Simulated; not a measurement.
**K2S: what the settings do to the optical spectrum**

Settings are changed, step by step, from a base run on K2S.

Calculated with an electronic-structure code; DFT, PBE, plane-wave PAW, default files, scalar-relativistic, independent-particle optical response without local fields.

## (1) The structure

Symmetry: Fm-3m, No. 225, cubic system. Conventional cell: a = 7.391 Å, b = 7.391 Å, c = 7.391 Å, α = 90.00°, β = 90.00°, γ = 90.00°. K has 4 S at 3.20 Å nearest. S has 8 K at 3.20 Å nearest. Farther neighbours and most contacts between anions are not listed.

## (2) Spectrum

The spectrum is a sum over vertical transitions between filled and empty bands at the fixed density, so many empty bands are needed.

input.yaml reads:

```yaml
crystal:
  lattice:
    - [0.0, 3.6955, 3.6955]
    - [3.6955, 0.0, 3.6955]
    - [3.6955, 3.6955, 0.0]
  atoms:
    - { symbol: K, position: [0.75, 0.75, 0.75] }
    - { symbol: K, position: [0.25, 0.25, 0.25] }
    - { symbol: S, position: [0.0, 0.0, 0.0] }
kpoints:
  mp_grid: { grid: [5, 5, 5] }
scf:
  occupations: { method: fixed }
hamiltonian:
  xc: pbe
  pseudopotentials: { kind: paw }
output:
  optics:
    e_range: [0, 22]
    de: 0.05
    sigma: 0.1
    nscf_kmesh: { grid: [8, 8, 8] }
    bands: { spectra_wanted_up_to: 22 }
```

On the command line:

```console
$ dft run input.yaml --threads 4 --pin off --max-ram 8192MiB --backend cpu --events-out ev --progress --plain --runs-dir out
```

Numbers of over 12 decimals in the logs are rounded to 6 here.

Log:

```text
[...]
Crystal: 3 atoms, lattice volume = 100.937 Å³
Basis set: ecut = 420 eV, 1989 PW (Γ)
Bands: 16, of which v1, the nominal top of the filled ones, is band 12 counted from 1 (11 counted from 0)
[...]
Space group: Fm-3m (ITA 225), of the structure as read, at distance tolerance 4.7e-5 Å
k-points: 10 of 125
[...]
preconditioner: auto → none  [insulator: Δε(μ)=2.423 eV  Ē_g=14.048 eV  n_scr=14 (ndim 8)  ℏωp=16.5 eV  f_vac=0.137  ε∞_Penn≈2.4]
[...]
SCF 1 converged in 8 iterations: F = -3980.854371 eV  dr2 = 8.87e-12
[...]
SCF converged after 8 iterations
Free energy (F): -3980.854371 eV
[...]
Fermi energy:    2.640770 eV
[...]
(head of the table of spectra)
# eps_inf(xx yy zz) = 3.503585 3.503585 3.503585
# eps_inf_bands = all
# eps_inf_summed_bands(xx yy zz) = 3.495634 3.495634 3.495634
# eps_inf_completed(xx yy zz) = 3.503585 3.503585 3.503585
# k_sum = mesh_cells
# eps2_relative_error = 0.0016
# eps_inf_relative_error = 0.0038
# f_sum_n_eff(xx yy zz) = 18.295349 18.295349 18.295349 of n_electrons = 24.000000
# f_sum_n_eff_momentum_only(xx yy zz) = 20.968290 20.968290 20.968290
# n_bands = 60
# n_bands_set_by = photon_energy
# valid_up_to_ev = 27.503734
# evaluated_top_ev = 60.900000
# all_electron_strengths = true
# band_completion = completed
# lanczos_steps = 5
# wanted_up_to_ev = 22.000000
# change_inside_cells = 0.0000 (estimated)
```

It took 10 s on 4 threads of Arm Neoverse V1, shared host; peak memory 0.85 GiB; 37 s of CPU time.

Numbers from this step:

| Property | Result |
| --- | --- |
| electronic dielectric constant ε∞, mean over x, y and z (by symmetry where fewer were run) | 3.504 |
| absorption onset, first axis (α over 10⁴ cm⁻¹, or the direct gap if that lies higher) | 2.598 eV |
| main peak of Im epsilon, first axis | 5.507 eV |
| centre of weight of the strongest loss peak in the window | 9.773 eV |
| photocurrent from vertical transitions in a film 500 nm thick on a perfect mirror (two passes), AM1.5G, no front reflection, all carriers collected | 4.903 mA/cm² |
| least direct gap on the mesh | 2.598 eV |
| bands summed | 60 |
| spectra valid up to | 27.50 eV |
| program's estimate of the k-sum error in Im epsilon | 0.16 % |
| electrons in the f-sum | 18.30 |

The Im ε, any direction has structure finer than the step of the table below, so its rows give means over 1 eV, whole bins alone (the curve runs from 0 to 22 eV). Peaks (eV: height): 4.3: 5.76, 5.5: 7.32, 8.6: 4.37, 11.9: 1.52, 18.1: 2.13, 20.9: 2.58.

Im ε, any direction against photon energy; means over each step:

photon energy (eV), Im ε, any direction and a bar:
```
        1       0.00 
        2       0.00 
        3       0.91 ######
        4       3.48 ######################
        5       1.80 ###########
        6       4.78 ##############################
        7       1.67 ###########
        8       2.79 ##################
        9       1.85 ############
       10       0.47 ###
       11       0.46 ###
       12       1.16 #######
       13       0.86 #####
       14       0.39 ##
       15       0.25 ##
       16       0.19 #
       17       0.38 ##
       18       1.19 #######
       19       1.11 #######
       20       1.52 ##########
       21       1.77 ###########
```

## (3) Sum at the mesh points, 8×8×8

How good is the plain sum over mesh points?

Changes to input.yaml since step 2:

```diff
@@ -22,2 +22,3 @@
     nscf_kmesh: { grid: [8, 8, 8] }
+    kdotp_interpolation: "off"
     bands: { spectra_wanted_up_to: 22 }
```

Log:

```text
[...]
Crystal: 3 atoms, lattice volume = 100.937 Å³
Basis set: ecut = 420 eV, 1989 PW (Γ)
Bands: 16, of which v1, the nominal top of the filled ones, is band 12 counted from 1 (11 counted from 0)
[...]
k-points: 10 of 125
[...]
SCF 1 converged in 8 iterations: F = -3980.854371 eV  dr2 = 8.87e-12
[...]
SCF converged after 8 iterations
Free energy (F): -3980.854371 eV
[...]
Fermi energy:    2.640770 eV
[...]
(head of the table of spectra)
# eps_inf(xx yy zz) = 3.503785 3.503785 3.503785
# eps_inf_bands = all
# eps_inf_summed_bands(xx yy zz) = 3.495835 3.495835 3.495835
# eps_inf_completed(xx yy zz) = 3.503785 3.503785 3.503785
# k_sum = mesh_points (output.optics.kdotp_interpolation: off)
# eps_inf_relative_error = 0.0009
# f_sum_n_eff(xx yy zz) = 18.297434 18.297434 18.297434 of n_electrons = 24.000000
# f_sum_n_eff_momentum_only(xx yy zz) = 20.967203 20.967203 20.967203
# n_bands = 60
# n_bands_set_by = photon_energy
# valid_up_to_ev = 27.503734
# evaluated_top_ev = 60.750000
# all_electron_strengths = true
# band_completion = completed
# lanczos_steps = 5
# wanted_up_to_ev = 22.000000
```

Elapsed: 4 s, on 4 threads; peak memory 0.41 GiB.

Read-outs, printed or worked out from the files:

- centre of weight of the strongest loss peak in the window: 9.778 eV

The sum runs over mesh points 0.18 Å⁻¹ apart with no interpolation, so peaks are partly noise of the mesh and static values carry its error.

The Im ε has structure finer than the step of the table below, so its rows give means over 0.5 eV, whole bins alone (the curve runs from 0 to 22 eV). Peaks (eV: height): base run 4.30: 5.76, 5.50: 7.32, 8.55: 4.37, 11.90: 1.52, 18.05: 2.13, 20.85: 2.58; sum at the mesh points, 8×8×8 3.55: 3.21, 4.00: 5.30, 4.30: 6.17, 5.45: 6.84, 7.70: 2.75, 8.45: 4.44, 20.90: 2.77.

The runs together. Table of Im ε by photon energy; means over each step:

```tsv
photon energy (eV)	base run	sum at the mesh points, 8×8×8
2.0	0	0
2.5	0.155	0.111
3.0	0.997	0.963
3.5	1.68	1.84
4.0	3.70	3.62
4.5	2.85	2.86
5.0	0.409	0.404
5.5	5.77	5.77
6.0	4.75	4.73
6.5	2.72	2.77
7.0	1.29	1.24
7.5	2.08	2.13
8.0	2.51	2.51
8.5	3.75	3.67
9.0	1.54	1.63
9.5	0.688	0.632
10.0	0.445	0.460
10.5	0.301	0.351
11.0	0.323	0.251
11.5	1.09	1.12
12.0	1.23	1.21
12.5	0.876	0.941
13.0	0.951	0.898
13.5	0.623	0.638
14.0	0.331	0.327
14.5	0.369	0.375
15.0	0.230	0.231
15.5	0.176	0.165
16.0	0.142	0.145
16.5	0.481	0.486
17.0	0.392	0.388
17.5	0.191	0.194
18.0	1.55	1.56
18.5	1.55	1.54
19.0	1.07	1.08
19.5	0.860	0.845
20.0	1.76	1.74
20.5	1.60	1.62
21.0	2.19	2.22
21.5	0.900	0.902
```

ε∞ stays at 3.50, the least direct gap stays at 2.60 eV and the centre of weight of the strongest loss peak hardly moves (9.773 to 9.778 eV), in 41 % of the base run's time.

## (4) Norm-conserving files

Against step 2, at the same geometry, the potentials and the cutoff change.

Another family of potentials for the same physics.

This step: DFT, PBE, plane waves, norm-conserving files, scalar-relativistic, independent-particle optical response without local fields.

Changes to input.yaml since step 3:

```diff
@@ -15,3 +15,3 @@
   xc: pbe
-  pseudopotentials: { kind: paw }
+  pseudopotentials: { kind: nc }
 output:
@@ -22,3 +22,2 @@
     nscf_kmesh: { grid: [8, 8, 8] }
-    kdotp_interpolation: "off"
     bands: { spectra_wanted_up_to: 22 }
```

The cutoff isn't typed and follows the default for these files.

Log:

```text
[...]
Crystal: 3 atoms, lattice volume = 100.937 Å³
Basis set: ecut = 850 eV, 5769 PW (Γ)
Bands: 16, of which v1, the nominal top of the filled ones, is band 12 counted from 1 (11 counted from 0)
[...]
k-points: 10 of 125
[...]
SCF 1 converged in 7 iterations: F = -1840.813829 eV  dr2 = 6.44e-9
[...]
SCF converged after 7 iterations
Free energy (F): -1840.813829 eV
[...]
Fermi energy:    2.712040 eV
[...]
(head of the table of spectra)
# eps_inf(xx yy zz) = 3.512173 3.512173 3.512173
# eps_inf_bands = all
# eps_inf_summed_bands(xx yy zz) = 3.506280 3.506280 3.506280
# eps_inf_completed(xx yy zz) = 3.512173 3.512173 3.512173
# k_sum = mesh_cells
# eps2_relative_error = 0.0017
# eps_inf_relative_error = 0.0041
# f_sum_n_eff(xx yy zz) = 18.668595 18.668595 18.668595 of n_electrons = 24.000000
# f_sum_n_eff_momentum_only(xx yy zz) = 27.254694 27.254694 27.254694
# n_bands = 60
# n_bands_set_by = photon_energy
# valid_up_to_ev = 27.511496
# evaluated_top_ev = 60.900000
# band_completion = completed
# lanczos_steps = 5
# wanted_up_to_ev = 22.000000
# change_inside_cells = 0.0000 (estimated)
```

Wall time 18 s (4 threads); peak memory 1.2 GiB.

This step gave:

| Property | Result |
| --- | --- |
| electronic dielectric constant ε∞, mean over x, y and z (by symmetry where fewer were run) | 3.512 |
| absorption onset, first axis (α over 10⁴ cm⁻¹, or the direct gap if that lies higher) | 2.597 eV |
| centre of weight of the strongest loss peak in the window | 9.763 eV |
| photocurrent from vertical transitions in a film 500 nm thick on a perfect mirror (two passes), AM1.5G, no front reflection, all carriers collected | 4.908 mA/cm² |
| least direct gap on the mesh | 2.597 eV |
| spectra valid up to | 27.51 eV |
| program's estimate of the k-sum error in Im epsilon | 0.17 % |
| electrons in the f-sum | 18.67 |

The Im ε has structure finer than the step of the table below, so its rows give means over 0.5 eV, whole bins alone (the curve runs from 0 to 22 eV). Peaks (eV: height): base run 4.30: 5.76, 5.50: 7.32, 8.55: 4.37, 11.90: 1.52, 18.05: 2.13, 20.85: 2.58; norm-conserving files 4.30: 5.76, 5.50: 7.30, 8.55: 4.38, 11.90: 1.54, 18.05: 2.15, 20.90: 2.64.

The runs together. Table of Im ε by photon energy; means over each step:

```tsv
photon energy (eV)	base run	norm-conserving files
2.0	0	0
2.5	0.155	0.155
3.0	0.997	0.995
3.5	1.68	1.68
4.0	3.70	3.70
4.5	2.85	2.85
5.0	0.409	0.408
5.5	5.77	5.76
6.0	4.75	4.76
6.5	2.72	2.72
7.0	1.29	1.29
7.5	2.08	2.08
8.0	2.51	2.51
8.5	3.75	3.76
9.0	1.54	1.55
9.5	0.688	0.694
10.0	0.445	0.448
10.5	0.301	0.303
11.0	0.323	0.325
11.5	1.09	1.10
12.0	1.23	1.25
12.5	0.876	0.886
13.0	0.951	0.964
13.5	0.623	0.635
14.0	0.331	0.337
14.5	0.369	0.377
15.0	0.230	0.234
15.5	0.176	0.179
16.0	0.142	0.144
16.5	0.481	0.485
17.0	0.392	0.400
17.5	0.191	0.194
18.0	1.55	1.56
18.5	1.55	1.57
19.0	1.07	1.09
19.5	0.860	0.874
20.0	1.76	1.80
20.5	1.60	1.64
21.0	2.19	2.25
21.5	0.900	0.927
```

ε∞ goes from 3.50 to 3.51, the least direct gap stays at 2.60 eV, the onset stays at 2.60 eV and the main peak stays at 5.51 eV, at 1.9 times the base run's time.

## (5) All-electron LAPW

An all-electron basis checks the pseudopotential approximation; it sums at mesh points, without interpolation.

This step: DFT, PBE, all-electron LAPW, scalar-relativistic, independent-particle optical response without local fields.

Changes to input.yaml since step 4:

```diff
@@ -15,3 +15,3 @@
   xc: pbe
-  pseudopotentials: { kind: nc }
+  pseudopotentials: { kind: all_electron, lapw: {} }
 output:
```

Log:

```text
[...]
Crystal: 3 atoms, lattice volume = 100.937 Å³
Basis set: ecut = 152.226376 eV, 411 PW (Γ), exchange–correlation at level 2
Bands: 20, of which v1, the nominal top of the filled ones, is band 16 counted from 1 (15 counted from 0)
[...]
k-points: 10 of 125
[...]
SCF 1 converged in 10 iterations: F = -43635.132022 eV  dr2 = 1.93e-13
[...]
SCF converged after 10 iterations
Free energy (F): -43635.132022 eV
[...]
Fermi energy:    3.070263 eV
[...]
(head of the table of spectra)
# eps_inf(xx yy zz) = 3.496161 3.496161 3.496161
# eps_inf_bands = summed_not_served
# eps_inf_summed_bands(xx yy zz) = 3.496161 3.496161 3.496161
# eps_inf_relative_error = 0.0008
# f_sum_n_eff(xx yy zz) = 19.165654 19.165654 19.165654 of n_electrons = 32.000000
# n_bands = 65
# n_bands_set_by = photon_energy
# valid_up_to_ev = 28.291238
# evaluated_top_ev = 234.800000
```

Elapsed: 9.3 s, on 4 threads; peak memory 0.4 GiB.

This step gave:

- electronic dielectric constant ε∞, mean over x, y and z (by symmetry where fewer were run): 3.496
- centre of weight of the strongest loss peak in the window: 9.785 eV
- bands summed: 65
- spectra valid up to: 28.29 eV
- electrons in the f-sum: 19.17

The sum runs over mesh points 0.18 Å⁻¹ apart with no interpolation, so peaks are partly noise of the mesh and static values carry its error.

The Im ε has structure finer than the step of the table below, so its rows give means over 0.5 eV, whole bins alone (the curve runs from 0 to 22 eV). Peaks (eV: height): base run 4.30: 5.76, 5.50: 7.32, 8.55: 4.37, 11.90: 1.52, 18.05: 2.13, 20.85: 2.58; all-electron LAPW 3.55: 3.21, 4.00: 5.30, 4.30: 6.17, 5.45: 6.84, 7.70: 2.75, 8.45: 4.44, 20.90: 2.77.

The runs together. The Im ε by photon energy; means over each step:

```tsv
photon energy (eV)	base run	all-electron LAPW
2.0	0	0
2.5	0.155	0.111
3.0	0.997	0.963
3.5	1.68	1.84
4.0	3.70	3.62
4.5	2.85	2.86
5.0	0.409	0.405
5.5	5.77	5.77
6.0	4.75	4.73
6.5	2.72	2.77
7.0	1.29	1.24
7.5	2.08	2.13
8.0	2.51	2.51
8.5	3.75	3.67
9.0	1.54	1.63
9.5	0.688	0.632
10.0	0.445	0.460
10.5	0.301	0.351
11.0	0.323	0.251
11.5	1.09	1.12
12.0	1.23	1.21
12.5	0.876	0.941
13.0	0.951	0.898
13.5	0.623	0.639
14.0	0.331	0.328
14.5	0.369	0.375
15.0	0.230	0.231
15.5	0.176	0.165
16.0	0.142	0.146
16.5	0.481	0.486
17.0	0.392	0.388
17.5	0.191	0.193
18.0	1.55	1.56
18.5	1.55	1.54
19.0	1.07	1.08
19.5	0.860	0.845
20.0	1.76	1.74
20.5	1.60	1.62
21.0	2.19	2.22
21.5	0.900	0.901
```

ε∞ stays at 3.50, the least direct gap stays at 2.60 eV and the centre of weight of the strongest loss peak hardly moves (9.773 to 9.785 eV), at about the same cost. This run lacks the estimate for the higher bands; the summed bands alone gave 3.50 in the other. Part of this change is the error of a sum at mesh points without interpolation, not the method.

## (6) Cost and result

Times are for 4 threads of Arm Neoverse V1, shared host. The series side by side:

```tsv
no.	run	electronic dielectric constant ε∞, mean over x, y and z (by symmetry where fewer were run)	centre of weight of the strongest loss peak in the window (eV)	least direct gap on the mesh (eV)	time	memory (GiB)
1	spectrum	3.504	9.773	2.598	10 s	0.85
2	sum at the mesh points, 8×8×8 (k not converged)	3.504	9.778	2.598	4 s	0.41
3	norm-conserving files	3.512	9.763	2.597	18 s	1.2
4	all-electron LAPW (k not converged)	3.496	9.785	2.597	9.3 s	0.40
```

## (7) What came out

| Item | Value |
| --- | --- |
| electronic dielectric constant ε∞, mean over x, y and z (by symmetry where fewer were run) (independent particles) | 3.50 |
| absorption onset, first axis (α over 10⁴ cm⁻¹, or the direct gap if that lies higher) | 2.60 eV |
| main peak of Im epsilon, first axis | 5.51 eV |
| centre of weight of the strongest loss peak in the window, first axis | 9.77 eV |
| photocurrent from vertical transitions in a film 500 nm thick on a perfect mirror (two passes), AM1.5G, no front reflection, all carriers collected | 4.90 mA/cm² |

What this shows: ε∞ changes by under 1 % in “norm-conserving files”, “all-electron LAPW” and “sum at the mesh points, 8×8×8”. Absorption passes 10⁴ cm⁻¹ from the direct gap on, 2.60 eV, inside the visible range. Excitons and phonon-assisted transitions are missing, and so are local fields; PBE gaps are as a rule too small, which pulls the onset down and ε∞ up. In the base run ε includes the program's bounded estimate of what the bands above those summed add.

[Logs are printed without paths, hosts, clocks, repeated set-up lines and the standing remarks that a program may print on its own settings, such as how far it seeks lower states.]

[Hosts, paths, dates, database ids (printed as entryN), source tags and the programs' standing remarks are cut or masked in the printed files.]
